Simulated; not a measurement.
**How SiO2 (Cristobalite) absorbs and reflects light**

Aim: the dielectric function of SiO2 (Cristobalite), and the optical constants that follow from it. The cell comes from an older database entry, whose edges can differ from later determinations, mostly by under a per cent.

Main program and level: unnamed code; DFT, PBE, plane-wave PAW, default files, scalar-relativistic, independent-particle optical response without local fields.

The database entry behind the starting cell lists a temperature of 340 K, so it need not match the best structure at ambient conditions.

## 1. Starting point

It takes space group P4_12_12 (No. 92, tetragonal). The conventional cell has a = 4.982 Å, b = 4.982 Å, c = 6.963 Å, α = 90.00°, β = 90.00°, γ = 90.00°. Nearest to Si lie 4 O at 1.60 to 1.61 Å. O has 2 Si at 1.60 to 1.61 Å nearest. Farther neighbours and most contacts between anions are not listed.

## 2. Ground state and bands

The self-consistent density comes first; it also tells whether there is a gap, which decides the occupations and the need for a Drude term.

This step: DFT, PBE, plane-wave PAW, default files, scalar-relativistic, ground state.

Input file input.yaml:

```yaml
crystal:
  lattice:
    - [4.982, 0.0, 0.0]
    - [0.0, 4.982, 0.0]
    - [0.0, 0.0, 6.963]
  atoms:
    - { symbol: Si, position: [0.79897, 0.20103, 0.75] }
    - { symbol: Si, position: [0.70103, 0.70103, 0.5] }
    - { symbol: Si, position: [0.20103, 0.79897, 0.25] }
    - { symbol: Si, position: [0.29897, 0.29897, 0.0] }
    - { symbol: O, position: [0.10347, 0.23989, 0.82187] }
    - { symbol: O, position: [0.26011, 0.60347, 0.07187] }
    - { symbol: O, position: [0.89653, 0.76011, 0.32187] }
    - { symbol: O, position: [0.73989, 0.39653, 0.57187] }
    - { symbol: O, position: [0.60347, 0.26011, 0.92813] }
    - { symbol: O, position: [0.76011, 0.89653, 0.67813] }
    - { symbol: O, position: [0.39653, 0.73989, 0.42813] }
    - { symbol: O, position: [0.23989, 0.10347, 0.17813] }
kpoints:
  mp_grid: { grid: [5, 5, 4] }
  band_path:
    path:
      - [[0.0, 0.0, 0.0], [0.0, 0.5, 0.0], [0.5, 0.5, 0.0], [0.0, 0.0, 0.0], [0.0, 0.0, 0.5], [0.0, 0.5, 0.5], [0.5, 0.5, 0.5], [0.0, 0.0, 0.5]]
      - [[0.0, 0.5, 0.0], [0.0, 0.5, 0.5]]
      - [[0.5, 0.5, 0.0], [0.5, 0.5, 0.5]]
    npoints: 6
scf:
  occupations: { method: fermi_dirac, width: 0.05 }
  n_extra_bands: 16
hamiltonian:
  xc: pbe
  pseudopotentials: { kind: paw }
output:
  forces: true
  stress: true
  populations: true
  write_bands: true
```

Launch:

```
$ dft run input.yaml --threads 4 --pin off --max-ram 8192MiB --backend cpu --events-out ev --progress --plain --runs-dir out
```

Numbers of over 12 decimals in the logs are rounded to 6 here.

What it wrote:

```text
scf.n_extra_bands = 16 over 32 filled bands (N_el = 64.0): the run solves 48 bands
Engine: dft, x86_64-unknown-linux-gnu
Pseudopotentials: kind: paw
Pseudopotential: Si, paw, valence charge 4, recommended cutoff 420 eV (normal), Si.paw
Pseudopotential: O, paw, valence charge 6, recommended cutoff 420 eV (normal), O.paw
Functional definition: PBE
  parameter kappa = 0.804
  parameter beta = 0.066725
  exchange = pbe_x(kappa = kappa, mu = beta*pi^2/3)
  correlation = pbe_c(beta = beta)
Crystal: 12 atoms, lattice volume = 172.824 Å³
Basis set: ecut = 420 eV, 3387 PW (Γ), exchange–correlation on 72×72×96 points (8 copies of the dense FFT grid, shifted against one another)
Bands: 48, of which v1, the nominal top of the filled ones, is band 32 counted from 1 (31 counted from 0)
Symmetry: 8 space group operations
Space group: P41212 (ITA 92), of the structure as read, at distance tolerance 5.6e-5 Å
k-points: 18 of 100 (time reversal used)
Non-local potential: Si, projectors of the file, l = 0: 2, l = 1: 2, l = 2: 2
Non-local potential: O, projectors of the file, l = 0: 2, l = 1: 2, l = 2: 1
PAW form: soft (Blöchl's): semilocal exchange-correlation on the pseudo side does not see the compensation charge
PAW one-centre angular grid: Si, 110 points (default); XC on 64 Gauss nodes
PAW one-centre angular grid: O, 110 points (default); XC on 64 Gauss nodes
Initial density: superposition of atomic densities (neutral atoms: chi_scale 0, normalization atom), corrected by the library's trained network
Initial wavefunctions: pseudopotential atomic-orbital guess
Functional: x = pbe(κ = 0.804, μ = 0.219515), c = pbe(β = 0.066725)
SCF iter   1: F=—  HF=-7096.244024 eV  |F-HF|=—  |Δ(HF+E_count)|=         —  Δρ=9.91e-4  dr2=4.53e-4  ethr=1.77e-3  ⟨swp⟩=6.2  Hψ=4251  notcnv=0  defer=70
preconditioner: auto → Resta (q_TF=auto, 2.312 Å⁻¹)  ε∞=2.7  [insulator: Δε(μ)=5.756 eV  Ē_g=17.449 eV  σ=0.050 eV  W_gap=1.00  n_scr=36 (ndim 8)  ℏωp=22.6 eV  f_vac=0.232  D(μ)=0.00/eV (n_scr^D=0)  ε∞_Penn≈2.7]
SCF iter   2: F=—  HF=-7096.248157 eV  |F-HF|=—  |Δ(HF+E_count)|=   4.13e-3  Δρ=5.15e-4  dr2=1.33e-4  ethr=7.08e-7  ⟨swp⟩=2.8  Hψ=1746  notcnv=0  defer=112
SCF iter   3: F=—  HF=-7096.249069 eV  |F-HF|=—  |Δ(HF+E_count)|=   9.12e-4  Δρ=1.53e-4  dr2=2.02e-5  ethr=2.08e-7  ⟨swp⟩=2.0  Hψ=1266  notcnv=0  defer=112
SCF iter   4: F=—  HF=-7096.249644 eV  |F-HF|=—  |Δ(HF+E_count)|=   5.75e-4  Δρ=4.75e-5  dr2=1.73e-6  ethr=3.15e-8  ⟨swp⟩=2.1  Hψ=1246  notcnv=0  defer=112
SCF iter   5: F=—  HF=-7096.249645 eV  |F-HF|=—  |Δ(HF+E_count)|=   8.02e-7  Δρ=2.17e-5  dr2=4.12e-7  ethr=2.71e-9  ⟨swp⟩=3.0  Hψ=1386  notcnv=0  defer=112
SCF iter   6: F=-7096.249645 eV  HF=-7096.249645 eV  |F-HF|=6.79e-9  |Δ(HF+E_count)|=   5.59e-7  Δρ=1.92e-6  dr2=4.58e-9  ethr=1.56e-10  ⟨swp⟩=13.4  Hψ=4654  notcnv=0
SCF 1 converged in 6 iterations: F = -7096.249645 eV  dr2 = 4.58e-9
  greatest PAW one-centre occupation: 0.863 electrons in one spin orbital (limit 2), on the O atom at site 6 (counted from 0), in its partial waves of l = 0
NSCF: frozen V_eff on 57 k-points
SCF converged after 6 iterations
Free energy (F): -7096.249645 eV
Harris-Foulkes:  -7096.249645 eV  (|F-HF|=6.79e-9)
Internal energy: -7096.249645 eV  (E = F + TS)
E sigma→0 (E₀):  -7096.249645 eV
Fermi energy:    4.257415 eV
--- Per-component energies (eV) ---
  E_band       = -357.987181
  E_kinetic    = 1614.951221
  E_local      = -4548.953330  (includes V_loc(G=0)·N_el)
  E_nonlocal   = 482.282332
  E_hartree    = 1675.482693
  E_xc         = -818.111762
  E_vxc        = -949.673152  (∫ρ·V_xc dr)
  E_paw        = -3326.092280  (= ΣΔE_a)
  E_vpaw       = -307.580531  (= ΣTr[D̂ρ^β])
  E_aug_tail   = 0.020893  (compensation charges beyond the density's cutoff)
  E_ewald      = -2175.829413
  E_smearing   = -0.000000  (= −TS)
  E_closure    = 0.000000  (closes the sum)
  Σ components = -7096.249645   (vs F -7096.249645, Δ=0.00e0)
--- Forces (eV/Å), atoms counted from 1 ---
  atom   1  Si     0.09951794    -0.09951794    -0.00000000
  atom   2  Si    -0.09951794    -0.09951794     0.00000000
  atom   3  Si    -0.09951794     0.09951794    -0.00000000
  atom   4  Si     0.09951794     0.09951794     0.00000000
  atom   5  O      0.09387209    -0.07897315    -0.39037551
  atom   6  O      0.07897315     0.09387209    -0.39037551
  atom   7  O     -0.09387209     0.07897315    -0.39037551
  atom   8  O     -0.07897315    -0.09387209    -0.39037551
  atom   9  O      0.09387209     0.07897315     0.39037551
  atom  10  O      0.07897315    -0.09387209     0.39037551
  atom  11  O     -0.09387209    -0.07897315     0.39037551
  atom  12  O     -0.07897315     0.09387209     0.39037551
  max |Σ_I F_I| component: 1.11e-16 eV/Å
--- Stress (GPa, compression-positive) ---
        6.076589       0.000000      -0.000000
        0.000000       6.076589      -0.000000
       -0.000000      -0.000000       6.724788
  P = ⅓ Tr σ = 6.2927 GPa (62.927 kbar)
--- Band table (eV; the first three rows and the last of 18) ---
  k-point 0: bands = [... 28 lower, 0.6890, 1.0758, 1.0758, 1.3476, 7.1089, 10.2291, 10.2291, 10.6380, ... 12 higher]
  k-point 1: bands = [... 28 lower, 0.7347, 0.8845, 1.0437, 1.2332, 7.4536, 9.4521, 10.4496, 10.7869, ... 12 higher]
  k-point 2: bands = [... 28 lower, 0.8364, 0.8364, 0.9548, 0.9548, 8.3431, 8.3431, 10.8715, 10.8715, ... 12 higher]
  k-point 17: bands = [... 28 lower, 0.5294, 0.5294, 0.9199, 0.9199, 10.1714, 10.1714, 10.7244, 10.7244, ... 12 higher]
--- Löwdin populations: 12 sites ---
  site symbol       q [e]
     0     Si      2.1837
     1     Si      2.1837
     2     Si      2.1837
     3     Si      2.1837
     4      O      6.7987
     5      O      6.7987
     6      O      6.7987
     7      O      6.7987
     8      O      6.7987
     9      O      6.7987
    10      O      6.7987
    11      O      6.7987
  spilling = 0.013683 (of n_electrons = 64.000000)
```

Run time: 6.3 s. Hardware: 4 threads of AMD EPYC 9R14 (Zen 4), shared host; peak memory 0.72 GiB; 24 s of CPU time.

Numbers from this step:

- free energy: -7096.2496 eV
- Fermi energy: 4.257 eV
- gap by band count: 5.761 eV
- electrons: 64
- symmetry operations: 8
- pressure: 6.293 GPa
- gap on the k-mesh: 5.761 eV
- volume: 172.8 Å³
- gap on the path: 5.761 eV
- least direct gap on the path: 5.761 eV

There is a gap, 5.76 eV on the path, so no carriers' term is needed. The cell is left with a pressure of 6.3 GPa and forces up to 0.41 eV/Å, as it stands unrelaxed at this level.

The electronic bands at the labelled points (eV, zero at the Fermi level; v1 is the highest filled band, c1 the lowest empty one):

```tsv
point	v4	v3	v2	v1	c1	c2	c3	c4
Γ	-3.57	-3.18	-3.18	-2.91	2.85	5.97	5.97	6.38
halfway	-3.63	-3.38	-3.24	-3.09	3.48	6.11	6.16	6.38
X	-3.56	-3.56	-3.38	-3.38	4.89	4.89	6.42	6.42
halfway	-3.56	-3.56	-3.46	-3.46	5.26	5.26	6.25	6.25
M	-3.51	-3.51	-3.46	-3.46	5.87	5.87	6.00	6.00
halfway	-3.77	-3.48	-3.38	-3.20	4.04	6.00	6.27	6.45
Γ	-3.57	-3.18	-3.18	-2.91	2.85	5.97	5.97	6.38
halfway	-3.52	-3.37	-3.21	-3.02	3.20	5.20	6.19	6.53
Z	-3.42	-3.42	-3.30	-3.30	4.09	4.09	6.61	6.61
halfway	-3.66	-3.66	-3.16	-3.16	4.50	4.50	6.48	6.48
R	-3.85	-3.85	-3.08	-3.08	5.23	5.23	6.06	6.06
halfway	-3.81	-3.81	-3.20	-3.20	5.64	5.64	6.22	6.22
A	-3.54	-3.54	-3.54	-3.54	6.38	6.38	6.38	6.38
halfway	-3.72	-3.72	-3.19	-3.19	4.91	4.91	6.62	6.62
Z	-3.42	-3.42	-3.30	-3.30	4.09	4.09	6.61	6.61
jump to X	-3.56	-3.56	-3.38	-3.38	4.89	4.89	6.42	6.42
halfway	-3.75	-3.75	-3.18	-3.18	5.03	5.03	6.30	6.30
R	-3.85	-3.85	-3.08	-3.08	5.23	5.23	6.06	6.06
jump to M	-3.51	-3.51	-3.46	-3.46	5.87	5.87	6.00	6.00
halfway	-3.54	-3.54	-3.49	-3.49	6.04	6.04	6.17	6.17
A	-3.54	-3.54	-3.54	-3.54	6.38	6.38	6.38	6.38
```

## 3. Spectrum

The spectrum is a sum over vertical transitions between filled and empty bands at the fixed density, so many empty bands are needed.

This step: DFT, PBE, plane-wave PAW, default files, scalar-relativistic, independent-particle optical response without local fields.

input.yaml, the sections that differ from step 2:

```yaml
kpoints:
  mp_grid: { grid: [5, 5, 4] }
scf:
  occupations: { method: fixed }
output:
  optics:
    e_range: [0, 14]
    de: 0.05
    sigma: 0.1
    nscf_kmesh: { grid: [4, 4, 4] }
    bands: { spectra_wanted_up_to: 14 }
# crystal, hamiltonian: as in step 2
```

What it wrote:

```text
[...]
Crystal: 12 atoms, lattice volume = 172.824 Å³
Basis set: ecut = 420 eV, 3387 PW (Γ)
Bands: 44, of which v1, the nominal top of the filled ones, is band 32 counted from 1 (31 counted from 0)
Symmetry: 8 space group operations
[...]
k-points: 18 of 100 (time reversal used)
[...]
SCF iter   1: F=—  HF=-7096.245906 eV  |F-HF|=—  |Δ(HF+E_count)|=         —  Δρ=9.81e-4  dr2=4.72e-4  ethr=1.77e-3  ⟨swp⟩=4.7  Hψ=3383  notcnv=0  defer=168
[...]
SCF iter   8: F=-7096.249863 eV  HF=-7096.249863 eV  |F-HF|=3.64e-12  |Δ(HF+E_count)|=  3.42e-10  Δρ=8.62e-8  dr2=9.83e-12  ethr=1.00e-12  ⟨swp⟩=12.2  Hψ=4400  notcnv=0
SCF 1 converged in 8 iterations: F = -7096.249863 eV  dr2 = 9.83e-12
[...]
NSCF: frozen V_eff on 18 k-points
output.optics: what the bands over the 78 summed would add to eps1, eps2 and the energy-loss function is held between a lower and an upper bound (8 Lanczos steps). eps1, eps2 and their loss function (loss_summed_bands) are given on every row as the summed bands alone make them. Along an axis, on a row where the two bounds hold the loss function to about 1 % of the greater of itself and 0.5 % of |1/eps|, its cell (loss_completed) is given, with the completed eps1 and eps2 that it is formed of (a cell that is left empty reads nan in the table and null in the record). The two bounds hold it so along every axis on all 281 rows up to 14.000 eV. [rest of the remark cut]
SCF converged after 8 iterations
Free energy (F): -7096.249863 eV
[...]
Internal energy: -7096.249863 eV  (E = F + TS)
E sigma→0 (E₀):  -7096.249863 eV
Fermi energy:    1.347617 eV
[...]
--- Band table (eV; the first three rows and the last of 18) ---
  k-point 0: bands = [... 28 lower, 0.6890, 1.0758, 1.0758, 1.3476, 7.1086, 10.2289, 10.2289, 10.6379, ... 8 higher]
  k-point 1: bands = [... 28 lower, 0.7347, 0.8845, 1.0437, 1.2332, 7.4533, 9.4517, 10.4497, 10.7869, ... 8 higher]
  k-point 2: bands = [... 28 lower, 0.8363, 0.8363, 0.9548, 0.9548, 8.3428, 8.3428, 10.8715, 10.8715, ... 8 higher]
  k-point 17: bands = [... 28 lower, 0.5294, 0.5294, 0.9199, 0.9199, 10.1712, 10.1712, 10.7240, 10.7240, ... 8 higher]
```

Elapsed: 33 s, on 4 threads; peak memory 1.5 GiB; 2.1 min of CPU time.

Read-outs, printed or worked out from the files:

```
electronic dielectric constant ε∞, mean over x, y and z (by symmetry where fewer were run) : 2.360
absorption onset, first axis (α over 10⁴ cm⁻¹, or the direct gap if that lies higher)      : 7.410 eV
main peak of Im epsilon, first axis                                                        : 10.40 eV
least direct gap on the mesh                                                               : 5.761 eV
bands summed                                                                               : 78
spectra valid up to                                                                        : 22.71 eV
program's estimate of the k-sum error in Im epsilon                                        : 0.05 %
electrons in the f-sum                                                                     : 33.19
```

Im ε against photon energy; read off at these points:

```tsv
photon energy (eV)	E ∥ x or y	E ∥ z
5.750	0	3.9e-6
6.000	4.9e-4	1.8e-4
6.250	0.00322	0.00113
6.500	0.00601	0.00335
6.750	0.0107	0.00739
7.000	0.0195	0.0183
7.250	0.0334	0.0372
7.500	0.0882	0.0761
7.750	0.375	0.375
8.000	0.547	0.569
8.250	0.692	0.715
8.500	0.839	0.875
8.750	1.02	1.06
9.000	1.36	1.38
9.250	2.06	1.89
9.500	2.08	2.59
9.650	2.20	3.31
9.750	2.11	3.08
10.000	2.33	2.60
10.250	3.06	2.32
10.400	3.68	2.32
10.500	3.34	2.34
10.750	2.89	2.35
11.000	2.47	2.38
11.250	2.16	2.37
11.500	2.31	2.21
11.750	2.54	2.36
11.800	2.55	2.33
12.000	2.36	2.14
12.250	2.05	2.04
12.500	1.87	1.90
12.750	1.85	2.12
13.000	1.67	1.75
13.250	1.56	2.02
13.500	1.66	1.99
13.750	1.71	2.68
13.850	1.71	2.73
14.000	1.58	2.60
```

Re ε against photon energy:

```tsv
photon energy (eV)	E ∥ x or y	E ∥ z
0.0	2.35	2.38
0.5	2.35	2.38
1.0	2.36	2.38
1.5	2.37	2.39
2.0	2.39	2.41
2.5	2.41	2.43
3.0	2.43	2.46
3.5	2.47	2.49
4.0	2.51	2.53
4.5	2.56	2.58
5.0	2.62	2.65
5.5	2.70	2.73
6.0	2.80	2.83
6.5	2.94	2.97
7.0	3.13	3.18
7.5	3.53	3.55
8.0	3.70	3.77
8.5	3.84	3.91
9.0	4.17	4.23
9.5	3.65	4.30
10.0	3.85	2.61
10.5	2.15	2.63
11.0	1.78	2.50
11.5	2.09	2.17
12.0	1.34	1.74
12.5	1.20	1.73
13.0	1.35	1.80
13.5	1.66	2.14
14.0	1.68	1.46
```

The loss function −Im 1/ε at q → 0 has structure finer than the step of the table below, so its rows give means over 0.5 eV, whole bins alone (the curve runs from 0 to 14 eV). Peaks (eV: height): E ∥ x or y 12.50: 0.379; E ∥ z 12.85: 0.308.

Loss function −Im 1/ε at q → 0 against energy loss; means over each step:

```tsv
energy loss (eV)	E ∥ x or y	E ∥ z
5.5	0	0
6.0	1.2e-4	3.8e-5
6.5	7.3e-4	4.1e-4
7.0	0.00203	0.00190
7.5	0.0109	0.00988
8.0	0.0386	0.0384
8.5	0.0543	0.0545
9.0	0.0749	0.0720
9.5	0.121	0.115
10.0	0.126	0.190
10.5	0.197	0.199
11.0	0.266	0.220
11.5	0.253	0.245
12.0	0.314	0.278
12.5	0.351	0.279
13.0	0.351	0.275
13.5	0.305	0.238
```

Values under 1 per cm are given as 1. Table of absorption coefficient by photon energy:

```tsv
photon energy (eV)	E ∥ x or y (1/cm)	E ∥ z (1/cm)
0.0	1	1
0.5	1	1
1.0	1	1
1.5	1	1
2.0	1	1
2.5	1	1
3.0	1	1
3.5	1	1
4.0	1	1
4.5	1	1
5.0	1	1
5.5	1	1
6.0	89.4	33.4
6.5	1156	641
7.0	3904	3645
7.5	17840	15342
8.0	1.2e5	1.2e5
8.5	1.8e5	1.9e5
9.0	3.0e5	3.0e5
9.5	5.1e5	5.8e5
10.0	5.8e5	7.4e5
10.5	1.0e6	7.1e5
11.0	8.9e5	7.7e5
11.5	8.3e5	7.9e5
12.0	1.0e6	8.7e5
12.5	9.0e5	8.2e5
13.0	8.3e5	7.9e5
13.5	8.0e5	8.5e5
14.0	7.9e5	1.2e6
```

The reflectivity at normal incidence has structure finer than the step of the table below, so its rows give means over 0.5 eV, whole bins alone (the curve runs from 0 to 14 eV). Peaks (eV: height): E ∥ x or y 10.40: 18.7, 11.85: 13.8; E ∥ z 9.60: 17.6, 11.10: 13.6.

Reflectivity at normal incidence against photon energy; means over each step:

```tsv
photon energy (eV)	E ∥ x or y (%)	E ∥ z (%)
0.5	4.45	4.55
1.0	4.47	4.57
1.5	4.52	4.62
2.0	4.59	4.69
2.5	4.67	4.78
3.0	4.78	4.89
3.5	4.92	5.03
4.0	5.10	5.21
4.5	5.31	5.42
5.0	5.57	5.69
5.5	5.91	6.03
6.0	6.34	6.47
6.5	6.92	7.07
7.0	7.75	7.93
7.5	9.26	9.44
8.0	10.3	10.6
8.5	11.2	11.5
9.0	13.2	13.3
9.5	13.5	16.2
10.0	14.5	13.8
10.5	16.9	12.9
11.0	13.4	12.5
11.5	12.1	11.9
12.0	12.8	11.3
12.5	10.3	10.4
13.0	8.62	9.71
13.5	8.16	11.3
```

Optical constants at common wavelengths, from n + ik = √ε:

```tsv
wavelength (nm)	n xy	k xy	R (%) xy	1/α xy	n z	k z	R (%) z	1/α z
1064	1.54	0.000	4.5	over 1 mm	1.55	0.000	4.6	over 1 mm
800	1.54	0.000	4.5	over 1 mm	1.55	0.000	4.6	over 1 mm
633	1.54	0.000	4.6	over 1 mm	1.55	0.000	4.7	over 1 mm
532	1.55	0.000	4.6	over 1 mm	1.56	0.000	4.7	over 1 mm
450	1.56	0.000	4.7	over 1 mm	1.56	0.000	4.8	over 1 mm
248	1.62	0.000	5.6	over 1 mm	1.63	0.000	5.7	over 1 mm
193	1.71	0.001	6.8	10 µm	1.72	0.001	7.0	21 µm
```

A film 1 µm thick would pass 91 % of daylight and look colourless in transmission (x = 0.313, y = 0.329).

The f-sum over the summed bands holds 33.2 of the cell's 64 electrons outside the frozen cores, 16 of which lie in bands more than 12 eV below the Fermi level, whose transitions come at higher energies. Up to 14 eV the strength has a mean oscillator energy of 11.0 eV, and these transitions give 52 % of ε∞ − 1 along x; the rest comes from higher ones.

(Part 1 of 2 ends here.)

[Logs are printed without paths, hosts, clocks, repeated set-up lines and the standing remarks that a program may print on its own settings, such as how far it seeks lower states.]

[Hosts, paths, dates, database ids (printed as entryN), source tags and the programs' standing remarks are cut or masked in the printed files.]
